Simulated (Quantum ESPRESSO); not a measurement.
# ZnSe (Stilleite): converging a phonon run, part 3 of 7

Aim: how the phonons of ZnSe (Stilleite) move with one setting, and at what cost.

Quantum ESPRESSO 7.5; DFT LDA, scalar-relativistic, plane waves, PseudoDojo norm-conserving pseudopotentials.

So far. Step 6 (Modes with the sum rule): The rule moves no optical mode by more than 0.1 cm⁻¹. Step 7 (The LO-TO splitting (1 0 0)): The field moves one mode, from 219 to 252 cm⁻¹; the others stay. The relaxed cell has a = 5.567 Å (conventional setting).

## (11) Zone-centre response, cutoff 43 Ry

It starts from a fresh copy of the ground state of step 10.

The input, ph.in:

```
phonons
&inputph
   prefix = 'x'
   outdir = './tmp'
   fildyn = 's.dyn'
   tr2_ph = 1.0d-18
   epsil = .true.
/
0.000000000000 0.000000000000 0.000000000000
```

Started as:

```console
OMP_NUM_THREADS=1 mpirun -n 4 ph.x -nk 4 -in ph.in > ph.out
```

Output:

```text
[banners, grids, parts of the stress and lines that vanish by symmetry left out]
[banner, memory and clock lines left out]
Program PHONON v.7.5

[...]
Exchange-correlation= PW
                           (   1   4   0   0   0   0   0)
[...]
kinetic-energy cut-off    =      43.0000  Ry
     charge density cut-off    =     172.0000  Ry
     convergence threshold     =      1.0E-18
[...]
Exchange-correlation= PW
                           (   1   4   0   0   0   0   0)
[...]
q = (   0.0000000   0.0000000   0.0000000 )
     25 Sym.Ops. (with q -> -q+G )
     G cutoff =  241.0539  (  11017 G-vectors)     FFT grid: ( 32, 32, 32)
     number of k points=    29
[...]
Mode symmetry, T_d (-43m)  point group:
[...]
Dielectric constant
[...]
End of electric fields calculation
          Dielectric constant in cartesian axis
          (       9.542478230      -0.000000000       0.000000000 )
[...]
Ey  (       -0.00000        2.93447       -0.00000 )
      Ez  (       -0.00000       -0.00000        2.93447 )
           atom    2  Se    Mean Z*:       -1.51279
      Ex  (       -1.51279        0.00000        0.00000 )
      Ey  (        0.00000       -1.51279       -0.00000 )
      Ez  (        0.00000       -0.00000       -1.51279 )
          Effective charges Sum: Mean:        1.42168
[...]
Effective charges (d Force / dE) in cartesian axis with asr applied:
           atom    1  Zn    Mean Z*:        2.22363
[...]
atom    2  Se    Mean Z*:       -2.22363
[...]
q = (    0.000000000   0.000000000   0.000000000 )
[...]
freq (    1) =       0.303742 [THz] =      10.131726 [cm-1]
     freq (    2) =       0.303742 [THz] =      10.131726 [cm-1]
     freq (    3) =       0.303742 [THz] =      10.131726 [cm-1]
     freq (    4) =       5.421815 [THz] =     180.852268 [cm-1]
     freq (    5) =       5.421815 [THz] =     180.852268 [cm-1]
     freq (    6) =       5.421815 [THz] =     180.852268 [cm-1]
[...]
Mode symmetry, T_d (-43m)  point group:
     freq (   1-   3) =         10.1  [cm-1]   --> T_2  G_15 P_4   I+R
     freq (   4-   6) =        180.9  [cm-1]   --> T_2  G_15 P_4   I+R
```

Wall time 88 s (4 MPI ranks of Arm Neoverse V1, shared host); 5.9 min of CPU time.

## (12) Self-consistent run for the response, cutoff 56 Ry

The input, scf.in:

```
&control
   calculation = 'scf'
   prefix = 'x'
   outdir = './tmp'
   pseudo_dir = './pseudo'
   tprnfor = .true.
   tstress = .true.
/
&system
   ibrav = 0
   nat = 2
   ntyp = 2
   ecutwfc = 56.0
   occupations = 'fixed'
   nbnd = 20
/
&electrons
   conv_thr = 1.0d-12
   mixing_beta = 0.7
   electron_maxstep = 100
/
ATOMIC_SPECIES
 Zn     65.3800  Zn.upf
 Se     78.9710  Se.upf
CELL_PARAMETERS angstrom
    -2.783292649    0.000000000    2.783292649
     0.000000000    2.783292649    2.783292649
    -2.783292649    2.783292649    0.000000000
ATOMIC_POSITIONS crystal
 Zn     0.000000000   0.000000000   0.000000000
 Se     0.250000000   0.250000000   0.250000000
K_POINTS automatic
 8 8 8 0 0 0
```

Started as:

```console
OMP_NUM_THREADS=1 mpirun -n 4 pw.x -nk 4 -in scf.in > scf.out
```

Output:

```text
[banners, grids, parts of the stress and lines that vanish by symmetry left out]
[banner, memory and clock lines left out]
Program PWSCF v.7.5

[...]
kinetic-energy cutoff     =      56.0000  Ry
     charge density cutoff     =     224.0000  Ry
     scf convergence threshold =      1.0E-12
[...]
Exchange-correlation= SLA  PW   NOGX NOGC
                           (   1   4   0   0   0   0   0)
[...]
24 Sym. Ops. (no inversion) found
[...]
number of k points=    29
[...]
End of self-consistent calculation
[...]
highest occupied, lowest unoccupied level (ev):     8.9045   10.1262
!    total energy              =    -659.87695134 Ry
[...]
convergence has been achieved in  12 iterations
[...]
atom    1 type  1   force =     0.00000000    0.00000000    0.00000000
     atom    2 type  2   force =    -0.00000000   -0.00000000   -0.00000000
     Total force =     0.000000     Total SCF correction =     0.000000
[...]
total   stress  (Ry/bohr**3)                   (kbar)     P=    -1766.88
[...]
XML data file, charge density, pseudopotentials, collected wavefunctions
```

Elapsed: 7.9 s, on 4 MPI ranks.

## (13) Linear response at Γ, cutoff 56 Ry

It starts from a fresh copy of the ground state of step 12.

ph.in is that of step 11.

Started as:

```console
OMP_NUM_THREADS=1 mpirun -n 4 ph.x -nk 4 -in ph.in > ph.out
```

Output:

```text
[banners, grids, parts of the stress and lines that vanish by symmetry left out]
[banner, memory and clock lines left out]
Program PHONON v.7.5

[...]
Exchange-correlation= PW
                           (   1   4   0   0   0   0   0)
[...]
kinetic-energy cut-off    =      56.0000  Ry
     charge density cut-off    =     224.0000  Ry
     convergence threshold     =      1.0E-18
[...]
Exchange-correlation= PW
                           (   1   4   0   0   0   0   0)
[...]
q = (   0.0000000   0.0000000   0.0000000 )
     25 Sym.Ops. (with q -> -q+G )
     G cutoff =  313.9307  (  16457 G-vectors)     FFT grid: ( 36, 36, 36)
     number of k points=    29
[...]
Mode symmetry, T_d (-43m)  point group:
[...]
Dielectric constant
[...]
End of electric fields calculation
          Dielectric constant in cartesian axis
          (       8.388095079      -0.000000000      -0.000000000 )
[...]
Ey  (        0.00000        2.11604       -0.00000 )
      Ez  (        0.00000        0.00000        2.11604 )
           atom    2  Se    Mean Z*:       -1.88036
      Ex  (       -1.88036       -0.00000        0.00000 )
      Ey  (        0.00000       -1.88036        0.00000 )
      Ez  (       -0.00000        0.00000       -1.88036 )
          Effective charges Sum: Mean:        0.23568
[...]
Effective charges (d Force / dE) in cartesian axis with asr applied:
           atom    1  Zn    Mean Z*:        1.99820
[...]
atom    2  Se    Mean Z*:       -1.99820
[...]
q = (    0.000000000   0.000000000   0.000000000 )
[...]
freq (    1) =      -0.076387 [THz] =      -2.548003 [cm-1]
     freq (    2) =      -0.076387 [THz] =      -2.548003 [cm-1]
     freq (    3) =      -0.076387 [THz] =      -2.548003 [cm-1]
     freq (    4) =       6.190615 [THz] =     206.496692 [cm-1]
     freq (    5) =       6.190615 [THz] =     206.496692 [cm-1]
     freq (    6) =       6.190615 [THz] =     206.496692 [cm-1]
[...]
Mode symmetry, T_d (-43m)  point group:
     freq (   1-   3) =         -2.5  [cm-1]   --> T_2  G_15 P_4   I+R
     freq (   4-   6) =        206.5  [cm-1]   --> T_2  G_15 P_4   I+R
```

It took 3.4 min on 4 MPI ranks.

## (14) Self-consistent run for the response, cutoff 69 Ry

scf.in, as its differences from that of step 12:

```diff
@@ -12,3 +12,3 @@
    ntyp = 2
-   ecutwfc = 56.0
+   ecutwfc = 69.0
    occupations = 'fixed'
```

Started as:

```console
OMP_NUM_THREADS=1 mpirun -n 4 pw.x -nk 4 -in scf.in > scf.out
```

Output:

```text
[banners, grids, parts of the stress and lines that vanish by symmetry left out]
[banner, memory and clock lines left out]
Program PWSCF v.7.5

[...]
kinetic-energy cutoff     =      69.0000  Ry
     charge density cutoff     =     276.0000  Ry
     scf convergence threshold =      1.0E-12
[...]
Exchange-correlation= SLA  PW   NOGX NOGC
                           (   1   4   0   0   0   0   0)
[...]
24 Sym. Ops. (no inversion) found
[...]
number of k points=    29
[...]
End of self-consistent calculation
[...]
highest occupied, lowest unoccupied level (ev):     8.9175   10.1647
!    total energy              =    -660.29050360 Ry
[...]
convergence has been achieved in  10 iterations
[...]
atom    1 type  1   force =     0.00000000    0.00000000    0.00000000
     atom    2 type  2   force =     0.00000000    0.00000000   -0.00000000
     Total force =     0.000000     Total SCF correction =     0.000000
[...]
total   stress  (Ry/bohr**3)                   (kbar)     P=     -101.61
[...]
XML data file, charge density, pseudopotentials, collected wavefunctions
```

Wall time 8.8 s (4 MPI ranks).

## (15) Zone-centre response, cutoff 69 Ry

It starts from a fresh copy of the ground state of step 14.

ph.in is that of step 13.

Started as:

```console
OMP_NUM_THREADS=1 mpirun -n 4 ph.x -nk 4 -in ph.in > ph.out
```

Output:

```text
[banners, grids, parts of the stress and lines that vanish by symmetry left out]
[banner, memory and clock lines left out]
Program PHONON v.7.5

[...]
Exchange-correlation= PW
                           (   1   4   0   0   0   0   0)
[...]
kinetic-energy cut-off    =      69.0000  Ry
     charge density cut-off    =     276.0000  Ry
     convergence threshold     =      1.0E-18
[...]
Exchange-correlation= PW
                           (   1   4   0   0   0   0   0)
[...]
q = (   0.0000000   0.0000000   0.0000000 )
     25 Sym.Ops. (with q -> -q+G )
     G cutoff =  386.8074  (  22419 G-vectors)     FFT grid: ( 40, 40, 40)
     number of k points=    29
[...]
Mode symmetry, T_d (-43m)  point group:
[...]
Dielectric constant
[...]
End of electric fields calculation
          Dielectric constant in cartesian axis
          (       8.348211087       0.000000000      -0.000000000 )
[...]
Ey  (        0.00000        1.99032        0.00000 )
      Ez  (        0.00000        0.00000        1.99032 )
           atom    2  Se    Mean Z*:       -2.01615
      Ex  (       -2.01615       -0.00000       -0.00000 )
      Ey  (       -0.00000       -2.01615       -0.00000 )
      Ez  (       -0.00000       -0.00000       -2.01615 )
          Effective charges Sum: Mean:       -0.02583
[...]
Effective charges (d Force / dE) in cartesian axis with asr applied:
           atom    1  Zn    Mean Z*:        2.00323
[...]
atom    2  Se    Mean Z*:       -2.00323
[...]
q = (    0.000000000   0.000000000   0.000000000 )
[...]
freq (    1) =      -0.095268 [THz] =      -3.177789 [cm-1]
     freq (    2) =      -0.095268 [THz] =      -3.177789 [cm-1]
     freq (    3) =      -0.095268 [THz] =      -3.177789 [cm-1]
     freq (    4) =       6.612777 [THz] =     220.578499 [cm-1]
     freq (    5) =       6.612777 [THz] =     220.578499 [cm-1]
     freq (    6) =       6.612777 [THz] =     220.578499 [cm-1]
[...]
Mode symmetry, T_d (-43m)  point group:
     freq (   1-   3) =         -3.2  [cm-1]   --> T_2  G_15 P_4   I+R
     freq (   4-   6) =        220.6  [cm-1]   --> T_2  G_15 P_4   I+R
```

It took 4.4 min on 4 MPI ranks; 18 min of CPU time.

The highest optical mode without the LO-TO term lies at 220.6 cm⁻¹, +14.1 from the run before.

## (16) Zone-centre response, cutoff 86 Ry

It starts from a fresh copy of the ground state of step 4.

ph.in is that of step 15.

Output:

```text
[banners, grids, parts of the stress and lines that vanish by symmetry left out]
[banner, memory and clock lines left out]
Program PHONON v.7.5

[...]
Exchange-correlation= PW
                           (   1   4   0   0   0   0   0)
[...]
kinetic-energy cut-off    =      86.0000  Ry
     charge density cut-off    =     344.0000  Ry
     convergence threshold     =      1.0E-18
[...]
Exchange-correlation= PW
                           (   1   4   0   0   0   0   0)
[...]
q = (   0.0000000   0.0000000   0.0000000 )
     25 Sym.Ops. (with q -> -q+G )
     G cutoff =  482.1078  (  31283 G-vectors)     FFT grid: ( 45, 45, 45)
     number of k points=    29
[...]
Mode symmetry, T_d (-43m)  point group:
[...]
Dielectric constant
[...]
End of electric fields calculation
          Dielectric constant in cartesian axis
          (       8.347850934       0.000000000      -0.000000000 )
[...]
Ey  (       -0.00000        1.97893        0.00000 )
      Ez  (       -0.00000        0.00000        1.97893 )
           atom    2  Se    Mean Z*:       -2.03014
      Ex  (       -2.03014        0.00000        0.00000 )
      Ey  (        0.00000       -2.03014        0.00000 )
      Ez  (       -0.00000        0.00000       -2.03014 )
          Effective charges Sum: Mean:       -0.05121
[...]
Effective charges (d Force / dE) in cartesian axis with asr applied:
           atom    1  Zn    Mean Z*:        2.00453
[...]
atom    2  Se    Mean Z*:       -2.00453
[...]
q = (    0.000000000   0.000000000   0.000000000 )
[...]
freq (    1) =      -0.047023 [THz] =      -1.568519 [cm-1]
     freq (    2) =      -0.047023 [THz] =      -1.568519 [cm-1]
     freq (    3) =      -0.047023 [THz] =      -1.568519 [cm-1]
     freq (    4) =       6.574390 [THz] =     219.298054 [cm-1]
     freq (    5) =       6.574390 [THz] =     219.298054 [cm-1]
     freq (    6) =       6.574390 [THz] =     219.298054 [cm-1]
[...]
Mode symmetry, T_d (-43m)  point group:
     freq (   1-   3) =         -1.6  [cm-1]   --> T_2  G_15 P_4   I+R
     freq (   4-   6) =        219.3  [cm-1]   --> T_2  G_15 P_4   I+R
```

Run time: 7.2 min. Hardware: 4 MPI ranks.

The highest optical mode without the LO-TO term lies at 219.3 cm⁻¹, -1.3 from the run before.

## (17) Self-consistent run for the response, cutoff 108 Ry

scf.in, as its differences from that of step 14:

```diff
@@ -12,3 +12,3 @@
    ntyp = 2
-   ecutwfc = 69.0
+   ecutwfc = 108.0
    occupations = 'fixed'
```

Started as:

```console
OMP_NUM_THREADS=1 mpirun -n 4 pw.x -nk 4 -in scf.in > scf.out
```

Output:

```text
[banners, grids, parts of the stress and lines that vanish by symmetry left out]
[banner, memory and clock lines left out]
Program PWSCF v.7.5

[...]
kinetic-energy cutoff     =     108.0000  Ry
     charge density cutoff     =     432.0000  Ry
     scf convergence threshold =      1.0E-12
[...]
Exchange-correlation= SLA  PW   NOGX NOGC
                           (   1   4   0   0   0   0   0)
[...]
24 Sym. Ops. (no inversion) found
[...]
number of k points=    29
[...]
End of self-consistent calculation
[...]
highest occupied, lowest unoccupied level (ev):     8.9168   10.1662
!    total energy              =    -660.30405226 Ry
[...]
convergence has been achieved in  11 iterations
[...]
atom    1 type  1   force =    -0.00000000    0.00000000    0.00000000
     atom    2 type  2   force =     0.00000000    0.00000000    0.00000000
     Total force =     0.000000     Total SCF correction =     0.000000
[...]
total   stress  (Ry/bohr**3)                   (kbar)     P=       -0.01
[...]
XML data file, charge density, pseudopotentials, collected wavefunctions
```

Wall time 21 s (4 MPI ranks).

## (18) Zone-centre response, cutoff 108 Ry

It starts from a fresh copy of the ground state of step 17.

ph.in is that of step 16.

Started as:

```console
OMP_NUM_THREADS=1 mpirun -n 4 ph.x -nk 4 -in ph.in > ph.out
```

Output:

```text
[banners, grids, parts of the stress and lines that vanish by symmetry left out]
[banner, memory and clock lines left out]
Program PHONON v.7.5

[...]
Exchange-correlation= PW
                           (   1   4   0   0   0   0   0)
[...]
kinetic-energy cut-off    =     108.0000  Ry
     charge density cut-off    =     432.0000  Ry
     convergence threshold     =      1.0E-18
[...]
Exchange-correlation= PW
                           (   1   4   0   0   0   0   0)
[...]
q = (   0.0000000   0.0000000   0.0000000 )
     25 Sym.Ops. (with q -> -q+G )
     G cutoff =  605.4377  (  44039 G-vectors)     FFT grid: ( 50, 50, 50)
     number of k points=    29
[...]
Mode symmetry, T_d (-43m)  point group:
[...]
Dielectric constant
[...]
End of electric fields calculation
          Dielectric constant in cartesian axis
          (       8.348428026      -0.000000000       0.000000000 )
[...]
Ey  (        0.00000        1.97900        0.00000 )
      Ez  (       -0.00000        0.00000        1.97900 )
           atom    2  Se    Mean Z*:       -2.03022
      Ex  (       -2.03022        0.00000       -0.00000 )
      Ey  (        0.00000       -2.03022       -0.00000 )
      Ez  (       -0.00000       -0.00000       -2.03022 )
          Effective charges Sum: Mean:       -0.05122
[...]
Effective charges (d Force / dE) in cartesian axis with asr applied:
           atom    1  Zn    Mean Z*:        2.00461
[...]
atom    2  Se    Mean Z*:       -2.00461
[...]
q = (    0.000000000   0.000000000   0.000000000 )
[...]
freq (    1) =      -0.046109 [THz] =      -1.538017 [cm-1]
     freq (    2) =      -0.046109 [THz] =      -1.538017 [cm-1]
     freq (    3) =      -0.046109 [THz] =      -1.538017 [cm-1]
     freq (    4) =       6.573656 [THz] =     219.273565 [cm-1]
     freq (    5) =       6.573656 [THz] =     219.273565 [cm-1]
     freq (    6) =       6.573656 [THz] =     219.273565 [cm-1]
[...]
Mode symmetry, T_d (-43m)  point group:
     freq (   1-   3) =         -1.5  [cm-1]   --> T_2  G_15 P_4   I+R
     freq (   4-   6) =        219.3  [cm-1]   --> T_2  G_15 P_4   I+R
```

It took 11 min on 4 MPI ranks; 44 min of CPU time.

The highest optical mode without the LO-TO term lies at 219.3 cm⁻¹, -0.0 from the run before.

## (19) The series together: ecutwfc

No sum rule. Series, by row:

| ecutwfc (Ry) | mode 1 (cm⁻¹) | mode 2 (cm⁻¹) | mode 3 (cm⁻¹) | mode 4 (cm⁻¹) | mode 5 (cm⁻¹) | mode 6 (cm⁻¹) | mean ε∞ | pressure (GPa) | CPU time (s) |
| --- | --- | --- | --- | --- | --- | --- | --- | --- | --- |
| 30 | -89.42 | -89.42 | -89.42 | 379.5 | 379.5 | 379.5 | 402034 | -3103 | 353.1 |
| 43 | 10.13 | 10.13 | 10.13 | 180.8 | 180.8 | 180.8 | 9.543 | -1076 | 366.8 |
| 56 | -2.55 | -2.55 | -2.55 | 206.5 | 206.5 | 206.5 | 8.388 | -176.7 | 837.7 |
| 69 | -3.18 | -3.18 | -3.18 | 220.6 | 220.6 | 220.6 | 8.348 | -10.16 | 1088 |
| 86 | -1.57 | -1.57 | -1.57 | 219.3 | 219.3 | 219.3 | 8.348 | 0 | 1795 |
| 108 | -1.54 | -1.54 | -1.54 | 219.3 | 219.3 | 219.3 | 8.348 | 0 | 2708 |

Shifts of the modes along the series. Frequency less that of the tightest run, optical mode 1 against ecutwfc:

| ecutwfc (Ry) | frequency less that of the tightest run, optical mode 1 (cm⁻¹) |
| --- | --- |
| 30.0 | 160 |
| 43.0 | -38.4 |
| 56.0 | -12.8 |
| 69.0 | 1.31 |
| 86.0 | 0.03 |
| 108.0 | 0 |

The loosest runs are far off; in its optical modes the run next to the reference lies 0.03 cm⁻¹ from it.

## (20) Ground state, k mesh 2×2×2

scf.in, as its differences from that of step 17:

```diff
@@ -12,3 +12,3 @@
    ntyp = 2
-   ecutwfc = 108.0
+   ecutwfc = 86.0
    occupations = 'fixed'
@@ -32,2 +32,2 @@
 K_POINTS automatic
- 8 8 8 0 0 0
+ 2 2 2 0 0 0
```

Started as:

```console
OMP_NUM_THREADS=1 mpirun -n 4 pw.x -nk 2 -in scf.in > scf.out
```

Output:

```text
[banners, grids, parts of the stress and lines that vanish by symmetry left out]
[banner, memory and clock lines left out]
Program PWSCF v.7.5

[...]
kinetic-energy cutoff     =      86.0000  Ry
     charge density cutoff     =     344.0000  Ry
     scf convergence threshold =      1.0E-12
[...]
Exchange-correlation= SLA  PW   NOGX NOGC
                           (   1   4   0   0   0   0   0)
[...]
24 Sym. Ops. (no inversion) found
[...]
number of k points=     3
[...]
End of self-consistent calculation
[...]
highest occupied, lowest unoccupied level (ev):     9.2560   10.3191
!    total energy              =    -660.18304671 Ry
[...]
convergence has been achieved in  11 iterations
[...]
atom    1 type  1   force =     0.00000000   -0.00000000    0.00000000
     atom    2 type  2   force =     0.00000000   -0.00000000    0.00000000
     Total force =     0.000000     Total SCF correction =     0.000000
[...]
total   stress  (Ry/bohr**3)                   (kbar)     P=       64.99
[...]
XML data file, charge density, pseudopotentials, collected wavefunctions
```

Run time: 2.8 s. Hardware: 4 MPI ranks.

(Part 3 of 7 ends here.)

[Host names and launcher messages were left out of these logs when they were recorded.]

[Logs are printed without paths, hosts, clocks, repeated set-up lines and the standing remarks that a program may print on its own settings, such as how far it seeks lower states.]

[Hosts, paths, dates, database ids (printed as entryN), source tags and the programs' standing remarks are cut or masked in the printed files.]
